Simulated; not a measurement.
# From PBE to G0W0: CsPbCl3 (Pm-3m)

Wanted: the gap of CsPbCl3 (Pm-3m) with a many-body correction, and the time that it takes.

Program: an electronic-structure code. Level of theory: PBE, then G0W0 on it, plane waves, PAW. Results are calculated unless marked as measured.

## Step 1: Set-up

Symmetry: Pm-3m, No. 221, cubic system. Conventional cell: a = 5.605 Å, b = 5.605 Å, c = 5.605 Å, α = 90.00°, β = 90.00°, γ = 90.00°. Nearest to Cs lie 12 Cl at 3.96 Å. Nearest to Pb lie 6 Cl at 2.80 Å. Cl has 2 Pb at 2.80 Å and 4 Cs at 3.96 Å nearest. Farther neighbours and most contacts between anions are not listed.

The cell and positions come from the Crystallography Open Database and are kept as given unless a step says otherwise. Spin-orbit coupling is left out unless a step names it. The default PAW set here is soft_2. Its files were made with PBE.

## Step 2: Bands along the symmetry lines

Levels along a band path and on the mesh show where this functional puts the band edges.

This step: DFT, PBE, plane waves, PAW.

Input file input.yaml:

```yaml
crystal:
  lattice:
    - [5.605, 0.0, 0.0]
    - [0.0, 5.605, 0.0]
    - [0.0, 0.0, 5.605]
  atoms:
    - { symbol: Cs, position: [0.0, 0.0, 0.0] }
    - { symbol: Pb, position: [0.5, 0.5, 0.5] }
    - { symbol: Cl, position: [0.5, 0.5, 0.0] }
    - { symbol: Cl, position: [0.0, 0.5, 0.5] }
    - { symbol: Cl, position: [0.5, 0.0, 0.5] }
kpoints:
  mp_grid: { grid: [4, 4, 4] }
  band_path:
    path:
      - [[0.0, 0.0, 0.0], [0.0, 0.5, 0.0], [0.5, 0.5, 0.0], [0.0, 0.0, 0.0], [0.5, 0.5, 0.5], [0.0, 0.5, 0.0]]
      - [[0.5, 0.5, 0.5], [0.5, 0.5, 0.0]]
    npoints: 10
hamiltonian:
  xc: pbe
scf:
  occupations: { method: fermi_dirac, width: 0.02 }
  n_extra_bands: 5
output:
  eigenvalues: true
  write_density: true
  write_potential: true
  elf: true
  volumetric_format: npy
```

Launch:

```bash
$ dft run input.yaml --threads 3 --pin off --max-ram 64512MiB --backend cuda --events-out ev --progress --plain --runs-dir out --devices 1 --max-vram 24GiB  # rebuilt from the run's record
```

Numbers of over 12 decimals in the logs are rounded to 6 here.

The log of the run:

```text
scf.n_extra_bands = 5 over 22 filled bands (N_el = 44.0): the run solves 27 bands
GPUs: using 1 of 1 available (devices: 1).
Engine: dft, x86_64-unknown-linux-gnu
Pseudopotentials: kind: paw
Pseudopotential: Cs, paw, valence charge 9, recommended cutoff 420 eV (normal), Cs.paw
Pseudopotential: Pb, paw, valence charge 14, recommended cutoff 420 eV (normal), Pb.paw
Pseudopotential: Cl, paw, valence charge 7, recommended cutoff 420 eV (normal), Cl.paw
Functional definition: PBE
  parameter kappa = 0.804
  parameter beta = 0.066725
  exchange = pbe_x(kappa = kappa, mu = beta*pi^2/3)
  correlation = pbe_c(beta = beta)
device memory: the entry about to start is reckoned to put 1.4 GiB on a device that reports 68.6 GiB free (of which the cap on the GPU budget leaves the run 24.0 GiB)
GPU FFT provider: cuFFT
GPU libraries: cuBLAS 13.8.2, cuFFT 12.4.0, cuSOLVER 12.3.4
Crystal: 5 atoms, lattice volume = 176.087 Å³
Basis set: ecut = 420 eV, 3407 PW (Γ)
Bands: 27, of which v1, the nominal top of the filled ones, is band 22 counted from 1 (21 counted from 0)
Symmetry: 48 space group operations
Space group: Pm-3m (ITA 221), of the structure as read, at distance tolerance 5.6e-5 Å
k-points: 10 of 64
Non-local potential: Cs, projectors of the file, l = 0: 3, l = 1: 2, l = 2: 2, l = 3: 2
Non-local potential: Pb, projectors of the file, l = 0: 2, l = 1: 2, l = 2: 2, l = 3: 2
Non-local potential: Cl, projectors of the file, l = 0: 2, l = 1: 2, l = 2: 2
PAW form: soft (Blöchl's): semilocal exchange-correlation on the pseudo side does not see the compensation charge
PAW one-centre angular grid: Cs, 194 points (default); XC on 64 Gauss nodes
PAW one-centre angular grid: Pb, 590 points (default); XC on 64 Gauss nodes
PAW one-centre angular grid: Cl, 110 points (default); XC on 64 Gauss nodes
Initial density: superposition of atomic densities (neutral atoms: chi_scale 0, normalization atom), corrected by the library's trained network
Initial wavefunctions: pseudopotential atomic-orbital guess
GPU buffer pool allocated for 64000 grid points (all kernels)
GPU transforms: local potential and band sums: pruned to the plane-wave sphere, on 40×40×40
Functional: x = pbe(κ = 0.804, μ = 0.219515), c = pbe(β = 0.066725)
SCF iter   1: F=—  HF=-20823.255616 eV  |F-HF|=—  |Δ(HF+E_count)|=         —  Δρ=5.11e-4  dr2=5.92e-4  ethr=1.77e-3  ⟨swp⟩=8.0  Hψ=1399  notcnv=0
preconditioner: auto → Resta (q_TF=auto, 2.165 Å⁻¹)  ε∞=2.9  [insulator: Δε(μ)=1.936 eV  Ē_g=13.252 eV  σ=0.020 eV  W_gap=1.00  n_scr=26 (ndim 8)  ℏωp=18.1 eV  f_vac=0.062  D(μ)=0.00/eV (n_scr^D=0)  ε∞_Penn≈2.9]
SCF iter   2: F=—  HF=-20823.254675 eV  |F-HF|=—  |Δ(HF+E_count)|=   9.42e-4  Δρ=2.55e-4  dr2=1.25e-4  ethr=1.34e-6  ⟨swp⟩=2.8  Hψ=672  notcnv=0  defer=10
SCF iter   3: F=—  HF=-20823.254668 eV  |F-HF|=—  |Δ(HF+E_count)|=   6.96e-6  Δρ=9.30e-5  dr2=1.09e-5  ethr=2.85e-7  ⟨swp⟩=2.0  Hψ=464  notcnv=0  defer=10
SCF iter   4: F=—  HF=-20823.254645 eV  |F-HF|=—  |Δ(HF+E_count)|=   2.27e-5  Δρ=3.12e-5  dr2=1.53e-6  ethr=2.48e-8  ⟨swp⟩=2.3  Hψ=412  notcnv=0  defer=10
iter 5 did not close the SCF: its close was put off for the readings that it lacked (scf_convergence_deferred on its scf_iter line)
SCF iter   5: F=-20823.254648 eV  HF=-20823.254648 eV  |F-HF|=5.12e-8  |Δ(HF+E_count)|=   3.00e-6  Δρ=5.81e-6  dr2=5.21e-8  ethr=3.47e-9  ⟨swp⟩=2.0  Hψ=464  notcnv=0  defer=10
SCF iter   6: F=-20823.254648 eV  HF=-20823.254648 eV  |F-HF|=1.35e-9  |Δ(HF+E_count)|=   6.97e-8  Δρ=5.61e-7  dr2=8.85e-10  ethr=1.18e-10  ⟨swp⟩=6.0  Hψ=959  notcnv=0
SCF 1 converged in 6 iterations: F = -20823.254648 eV  dr2 = 8.85e-10
  greatest PAW one-centre occupation: 0.983 electrons in one spin orbital (limit 2), on the Pb atom at site 1 (counted from 0), in its partial waves of l = 2
device memory: the entry about to start is reckoned to put 3.2 GiB on a device that reports 65.1 GiB free (of which the cap on the GPU budget leaves the run 24.0 GiB)
NSCF: frozen V_eff on 62 k-points, pencils in batches of 32, up to order 120
SCF converged after 6 iterations
Free energy (F): -20823.254648 eV
Harris-Foulkes:  -20823.254648 eV  (|F-HF|=1.35e-9)
Internal energy: -20823.254648 eV  (E = F + TS)
E sigma→0 (E₀):  -20823.254648 eV
Fermi energy:    5.074309 eV
--- Per-component energies (eV) ---
  E_band       = -234.020577
  E_kinetic    = 913.644741
  E_local      = -2668.271612  (includes V_loc(G=0)·N_el)
  E_nonlocal   = 465.775223
  E_hartree    = 1011.036858
  E_xc         = -718.582263
  E_vxc        = -627.253704  (∫ρ·V_xc dr)
  E_paw        = -17446.658608  (= ΣΔE_a)
  E_vpaw       = -339.988913  (= ΣTr[D̂ρ^β])
  E_aug_tail   = 0.000317  (compensation charges beyond the density's cutoff)
  E_ewald      = -2380.199303
  E_smearing   = -0.000000  (= −TS)
  E_closure    = 0.000000  (closes the sum)
  Σ components = -20823.254648   (vs F -20823.254648, Δ=0.00e0)
--- Band table (eV; the first three rows and the last of 10) ---
  k-point 0: bands = [... 18 lower, 1.4707, 1.5782, 1.5782, 1.5782, 7.4574, 8.3927, 8.3927, 9.3016, ... 1 higher]
  k-point 1: bands = [... 18 lower, 1.4216, 1.5234, 1.5234, 1.6772, 7.9622, 8.7426, 8.7971, 8.9438, ... 1 higher]
  k-point 2: bands = [... 18 lower, 1.3729, 1.4678, 1.4678, 2.4264, 7.1389, 8.7953, 9.3025, 9.4428, ... 1 higher]
  k-point 9: bands = [... 18 lower, 1.8981, 1.8981, 1.8981, 4.1221, 6.0485, 6.0485, 6.0485, 9.2141, ... 1 higher]
```

Elapsed: 5.2 s, on 1 × NVIDIA H100 80GB HBM3 (shared by 3 runs) with 3 threads of AMD EPYC 7R13 (Zen 3), shared host; peak memory 0.98 GiB.

Numbers from this step:

```
filled bands         : 22
gap                  : 1.926 eV
valence top at       : R
conduction bottom at : R
least direct gap     : 1.926 eV
```

Over mesh and path the gap is 1.926 eV, direct, at k = (0.500, 0.500, 0.500).

The electronic bands at the labelled points (eV, zero at the top of the highest nominally filled band):

```
    point  band 19  band 20  band 21  band 22  band 23  band 24  band 25  band 26
        Γ    -2.65    -2.54    -2.54    -2.54     3.34     4.27     4.27     5.18
  halfway    -2.70    -2.60    -2.60    -2.44     3.84     4.62     4.67     4.82
        X    -2.75    -2.65    -2.65    -1.70     3.02     4.67     5.18     5.32
  halfway    -2.74    -2.66    -2.41    -1.46     2.76     4.07     5.10     5.15
        M    -2.84    -2.77    -2.23    -0.82     2.51     2.51     4.91     5.37
  halfway    -2.67    -2.64    -2.44    -2.27     4.08     4.24     4.62     5.03
        Γ    -2.65    -2.54    -2.54    -2.54     3.34     4.27     4.27     5.18
  halfway    -2.46    -2.46    -2.45    -2.11     3.90     3.90     3.98     4.87
        R    -2.22    -2.22    -2.22     0.00     1.93     1.93     1.93     5.09
  halfway    -2.50    -2.47    -2.37    -1.26     2.48     3.67     3.82     5.19
        X    -2.75    -2.65    -2.65    -1.70     3.02     4.67     5.18     5.32
jump to R    -2.22    -2.22    -2.22     0.00     1.93     1.93     1.93     5.09
  halfway    -2.45    -2.45    -2.23    -0.62     2.22     2.22     3.49     5.45
        M    -2.84    -2.77    -2.23    -0.82     2.51     2.51     4.91     5.37
```

ELF in the ac plane at fractional y = 0.500, with atoms of Pb and Cl within 0.2 Å of it. It is the smooth field of the valence electrons, not physical close to the nuclei.

Values, 16 rows by 16 columns, each cell a mean:
```
0.00 0.01 0.05 0.30 0.67 0.84 0.86 0.68 0.57 0.79 0.87 0.79 0.52 0.15 0.02 0.00
0.02 0.01 0.02 0.14 0.48 0.75 0.84 0.84 0.82 0.85 0.82 0.65 0.31 0.06 0.01 0.02
0.19 0.11 0.03 0.04 0.18 0.45 0.63 0.71 0.73 0.69 0.57 0.32 0.09 0.03 0.06 0.15
0.57 0.44 0.20 0.05 0.05 0.13 0.23 0.29 0.31 0.27 0.19 0.08 0.04 0.09 0.31 0.52
0.81 0.75 0.53 0.18 0.06 0.14 0.23 0.27 0.28 0.26 0.19 0.09 0.08 0.32 0.65 0.79
0.88 0.86 0.75 0.38 0.14 0.28 0.41 0.41 0.40 0.42 0.37 0.19 0.19 0.57 0.82 0.87
0.73 0.83 0.82 0.50 0.19 0.36 0.38 0.17 0.11 0.26 0.42 0.26 0.27 0.69 0.85 0.79
0.38 0.72 0.83 0.55 0.21 0.38 0.28 0.04 0.01 0.11 0.40 0.28 0.31 0.73 0.82 0.57
0.56 0.77 0.82 0.53 0.21 0.38 0.32 0.08 0.04 0.17 0.41 0.27 0.29 0.71 0.84 0.68
0.85 0.86 0.79 0.44 0.17 0.32 0.42 0.32 0.28 0.38 0.41 0.23 0.23 0.63 0.84 0.86
0.86 0.82 0.65 0.27 0.10 0.21 0.32 0.38 0.38 0.36 0.28 0.14 0.13 0.45 0.75 0.84
0.70 0.61 0.34 0.09 0.04 0.10 0.17 0.21 0.21 0.19 0.14 0.06 0.05 0.18 0.48 0.67
0.35 0.23 0.08 0.03 0.09 0.27 0.44 0.53 0.55 0.50 0.38 0.18 0.05 0.04 0.14 0.30
0.06 0.03 0.02 0.08 0.34 0.65 0.79 0.82 0.83 0.82 0.75 0.53 0.20 0.03 0.02 0.05
0.01 0.01 0.03 0.23 0.61 0.82 0.86 0.77 0.72 0.83 0.86 0.75 0.44 0.11 0.01 0.01
0.00 0.01 0.06 0.35 0.70 0.86 0.85 0.56 0.38 0.73 0.88 0.81 0.57 0.19 0.02 0.00
```
Columns run along a (5.6 Å), rows up along c (5.6 Å). Atoms in or near the plane, at fractional coordinates: Pb at (0.50, 0.50), Cl at (0.50, 0.00), Cl at (0.00, 0.50).

Valence density in the ac plane at fractional y = 0.500, with atoms of Pb and Cl within 0.2 Å of it. It is the smooth field of the valence electrons, not physical close to the nuclei.

Values in e/Å³, 16 rows by 16 columns, each cell a mean:
```
0.0 0.0 0.0 0.0 0.1 0.5 1.4 1.5 1.1 1.6 1.0 0.3 0.1 0.0 0.0 0.0
0.0 0.0 0.0 0.0 0.1 0.3 0.8 1.4 1.5 1.2 0.6 0.2 0.1 0.0 0.0 0.0
0.0 0.0 0.0 0.0 0.1 0.2 0.4 0.6 0.7 0.5 0.2 0.1 0.0 0.0 0.0 0.0
0.1 0.1 0.1 0.0 0.0 0.1 0.2 0.3 0.3 0.2 0.1 0.1 0.0 0.0 0.1 0.1
0.3 0.3 0.1 0.1 0.1 0.1 0.2 0.4 0.4 0.3 0.2 0.1 0.1 0.1 0.2 0.3
1.1 0.8 0.4 0.2 0.1 0.3 0.7 1.4 1.7 1.1 0.5 0.2 0.1 0.2 0.6 1.0
1.6 1.5 0.8 0.3 0.2 0.5 2.0 4.3 5.1 3.3 1.1 0.3 0.2 0.5 1.2 1.6
0.5 1.5 1.1 0.4 0.3 0.8 3.0 7.0 8.5 5.1 1.7 0.4 0.3 0.7 1.5 1.1
1.1 1.6 1.0 0.4 0.3 0.7 2.5 5.8 7.0 4.3 1.4 0.4 0.3 0.6 1.4 1.5
1.5 1.2 0.6 0.2 0.2 0.4 1.2 2.5 3.0 2.0 0.7 0.2 0.2 0.4 0.8 1.4
0.6 0.4 0.2 0.1 0.1 0.2 0.4 0.7 0.8 0.5 0.3 0.1 0.1 0.2 0.3 0.5
0.2 0.1 0.1 0.0 0.0 0.1 0.2 0.3 0.3 0.2 0.1 0.1 0.0 0.1 0.1 0.1
0.0 0.0 0.0 0.0 0.0 0.1 0.2 0.4 0.4 0.3 0.2 0.1 0.0 0.0 0.0 0.0
0.0 0.0 0.0 0.0 0.1 0.2 0.6 1.0 1.1 0.8 0.4 0.1 0.1 0.0 0.0 0.0
0.0 0.0 0.0 0.0 0.1 0.4 1.2 1.6 1.5 1.5 0.8 0.3 0.1 0.0 0.0 0.0
0.0 0.0 0.0 0.0 0.2 0.6 1.5 1.1 0.5 1.6 1.1 0.3 0.1 0.0 0.0 0.0
```
Columns run along a (5.6 Å), rows up along c (5.6 Å). Atoms in or near the plane, at fractional coordinates: Pb at (0.50, 0.50), Cl at (0.50, 0.00), Cl at (0.00, 0.50).

## Step 3: G0W0 on the 4×4×4 mesh

G0W0 replaces the xc potential by a self-energy built once from the orbitals of the start. Levels are corrected in the window of bands that the input names, at points of the mesh.

This step: G0W0 on PBE, plane waves, PAW.

input.yaml, the sections that differ from step 2:

```yaml
kpoints:
  mp_grid: { grid: [4, 4, 4] }
scf:
  occupations: { method: fixed }
gw:
  n_empty_bands: 1047
  ecut_chi: 190.0
  qp_bands: [v2, c2]
  qp_kpoints: band_edges
  screening: { model: contour_deformation }
# crystal, hamiltonian: as in step 2
# output: removed
```

The log of the run:

```text
GPUs: using 1 of 1 available (devices: 1).
[...]
GPU FFT provider: cuFFT
GPU libraries: cuBLAS 13.8.2, cuFFT 12.4.0, cuSOLVER 12.3.4
Crystal: 5 atoms, lattice volume = 176.087 Å³
Basis set: ecut = 420 eV, 3407 PW (Γ)
Bands: 27, of which v1, the nominal top of the filled ones, is band 22 counted from 1 (21 counted from 0)
Symmetry: 48 space group operations
[...]
k-points: 10 of 64
[...]
GPU buffer pool allocated for 64000 grid points (all kernels)
[...]
SCF iter   1: F=—  HF=-20823.255651 eV  |F-HF|=—  |Δ(HF+E_count)|=         —  Δρ=4.97e-4  dr2=5.52e-4  ethr=1.77e-3  ⟨swp⟩=4.7  Hψ=1124  notcnv=0  defer=24
[...]
SCF iter   6: F=-20823.254648 eV  HF=-20823.254648 eV  |F-HF|=7.53e-10  |Δ(HF+E_count)|=   7.23e-8  Δρ=6.17e-7  dr2=1.23e-9  ethr=9.31e-11  ⟨swp⟩=8.7  Hψ=1335  notcnv=0
SCF 1 converged in 6 iterations: F = -20823.254648 eV  dr2 = 1.23e-9
[...]
NSCF: frozen V_eff on 10 k-points, pencils in batches of 32, up to order 108
the band table was solved once the SCF had ended and its energy, with any forces and stress, was formed, with the checks that follow a solve (1280 applications of the Hamiltonian). They found nothing against the state; the energy, forces and stress were not computed again (output.eigenvalues in the input reference)
[...]
NSCF: frozen V_eff on 10 k-points
G₀W₀ screening: q 1/10
[... further progress lines ...]
SCF converged after 6 iterations
Free energy (F): -20823.254648 eV
[...]
Internal energy: -20823.254648 eV  (E = F + TS)
E sigma→0 (E₀):  -20823.254648 eV
Fermi energy:    4.122120 eV
[...]
--- Band table (eV; the first three rows and the last of 10) ---
  k-point 0: bands = [... 18 lower, 1.4707, 1.5782, 1.5782, 1.5782, 7.4574, 8.3927, 8.3927, 9.3016, ... 1 higher]
  k-point 1: bands = [... 18 lower, 1.4216, 1.5234, 1.5234, 1.6772, 7.9622, 8.7426, 8.7971, 8.9438, ... 1 higher]
  k-point 2: bands = [... 18 lower, 1.3729, 1.4678, 1.4678, 2.4264, 7.1389, 8.7953, 9.3025, 9.4428, ... 1 higher]
  k-point 9: bands = [... 18 lower, 1.8981, 1.8981, 1.8981, 4.1221, 6.0485, 6.0485, 6.0485, 9.2141, ... 1 higher]
--- G₀W₀: contour deformation, 7 samples at zero and on the imaginary axis and 2 off it, 64 q-points, 1047 empty bands' worth ---
  eigenvalues of the whole cell's RPA ε∞ on this k-mesh (on a slab, of 1 + 4πα/V) = 4.3450, 4.3450, 4.3450; static W/v taken at q = 0 is 0.230150
  bands read: the sum over 1069 bands ends inside a degenerate multiplet in 2 slots, whose members it reads at an even weight; the widest, k=0: bands 1069 to 1071 (counted from 1) at 1/3 each
  gw.qp_kpoints: band_edges: 3 of 10 stored k-points solved, in 1 pass; an edge of the gap read off the rows below is read off those points alone
    valence top: of the k-points left out ik 5 came nearest to being solved in a further pass, in band 22 (counted from 1, as in the quasiparticle table): it holds the edge there only if its correction is more favourable than any solved in that band by at least 0.820 eV; those differ by 0.422 eV
    conduction bottom: of the k-points left out ik 7 came nearest to being solved in a further pass, in band 23 (counted from 1, as in the quasiparticle table): it holds the edge there only if its correction is more favourable than any solved in that band by at least 0.453 eV; those differ by 0.123 eV
    ik  band        ε_KS         Σx   Σc(E_QP)       V_xc       Z   E_QP_lin       E_QP  E_QP is
     0    21      1.5782   -20.6410     2.9844   -16.2537  0.7372     0.1132     0.1754  root
     0    22      1.5782   -20.6410     2.9844   -16.2537  0.7372     0.1132     0.1754  root
     0    23      7.4574    -3.7535    -3.3780    -7.3996  0.8306     7.7267     7.7255  root
     0    24      8.3927    -3.4999    -3.3367    -7.2780  0.8305     8.8374     8.8341  root
     8    21      1.8931   -20.8856     2.9519   -16.5123  0.7403     0.4096     0.4716  root
     8    22      3.5042   -20.1007     0.9576   -18.1189  0.7710     2.4589     2.4799  root
     8    23      6.3381    -8.3842    -3.4555   -12.2310  0.8001     6.7321     6.7295  root
     8    24      6.3381    -8.3842    -3.4555   -12.2310  0.8001     6.7321     6.7295  root
     9    21      1.8981   -20.9020     2.9512   -16.5297  0.7404     0.4150     0.4770  root
     9    22      4.1221   -20.3994     0.6709   -18.7474  0.7750     3.1234     3.1410  root
     9    23      6.0485    -7.8986    -3.4117   -11.6788  0.8042     6.4193     6.4170  root
     9    24      6.0485    -7.8986    -3.4117   -11.6788  0.8042     6.4193     6.4170  root
```

Wall time 39 s (1 × NVIDIA H100 80GB HBM3 (shared by 3 runs) with 3 threads); peak memory 3.8 GiB.

This step gave:

```
bands summed                                    : 1069
RPA ε∞ on this mesh (eigenvalues)               : 4.345, 4.345, 4.345
plane waves in the screening matrix             : 1021
q-points in the mesh                            : 64
G0W0 gap over the corrected points              : 3.276 eV
k of the valence top                            : -0.5, -0.5, -0.5
k of the conduction bottom                      : -0.5, -0.5, -0.5
starting gap on the mesh                        : 1.926 eV
Z at the valence top                            : 0.7750
Z at the conduction bottom                      : 0.8042
least direct G0W0 gap over the corrected points : 3.276 eV
```

Over 3 of 10 irreducible mesh points the G0W0 gap is 3.276 eV, direct, at k = (-0.500, -0.500, -0.500). The PBE gap of this run on the mesh is 1.926 eV. The two states that bound the G0W0 gap lie that far apart at the start, so the correction of the gap is 3.276 − 1.926 = +1.350 eV.

Labels follow the order of the start: v1 is the top filled band, c1 the lowest empty one; levels that stay degenerate share a row, the window can cut a multiplet, doubted levels are not marked in this list, bands outside the window were not corrected, and the list may be a part of the corrected levels. The levels before and after the correction (eV, zero at the valence-band top of each column):

```
           conduction bottom  valence top
Kohn-Sham               1.93         0.00
     G0W0               3.28         0.00
```

```
                            level  occupation  energy (eV)
Kohn-Sham     (-0.5 -0.5 -0.5) v2           2       -2.224
Kohn-Sham     (-0.5 -0.5 -0.5) v1           2        0.000
Kohn-Sham  (-0.5 -0.5 -0.5) c1-c2           0        1.926
     G0W0     (-0.5 -0.5 -0.5) v2           2       -2.664
     G0W0     (-0.5 -0.5 -0.5) v1           2        0.000
     G0W0  (-0.5 -0.5 -0.5) c1-c2           0        3.276
```

The parts of the quasiparticle energy for the two states that bound the G0W0 gap, in eV on the run's own scale (QP = start + Σx + Σc − Vxc, with Σc at the quasiparticle energy):

```
             edge                         k  band  start       Σx      Σc      Vxc      Z     QP
      valence top  (-0.500, -0.500, -0.500)    22  4.122  −20.399   0.671  −18.747  0.775  3.141
conduction bottom  (-0.500, -0.500, -0.500)    23  6.048   −7.899  −3.412  −11.679  0.804  6.417
```

(Continued in part 2 of 2.)

[Paths, hosts, dates, memory and timing lines, banners, echoed tables and standing remarks are left out of the program output.]

[Logs are printed without paths, hosts, clocks, repeated set-up lines and the standing remarks that a program may print on its own settings, such as how far it seeks lower states.]

[Runs of the session that timed out or met a known fault of the program may be left out.]

[Cells called generated may have been cut or substituted from an entry of the Crystallography Open Database or the Materials Project.]

[Hosts, paths, dates, database ids (printed as entryN), source tags and the programs' standing remarks are cut or masked in the printed files.]

[Where an RPA ε∞ is given, it is that of the G0W0 mesh and is not shown converged in it. Names of k-points follow the symmetry that the program found, which can be lower than the space group named. Band edges on a path are those of the sampled points; other points can move an edge, and change direct to indirect where valleys lie close.]

[Hybrid gaps are those of their k-mesh and are not shown converged in it.]
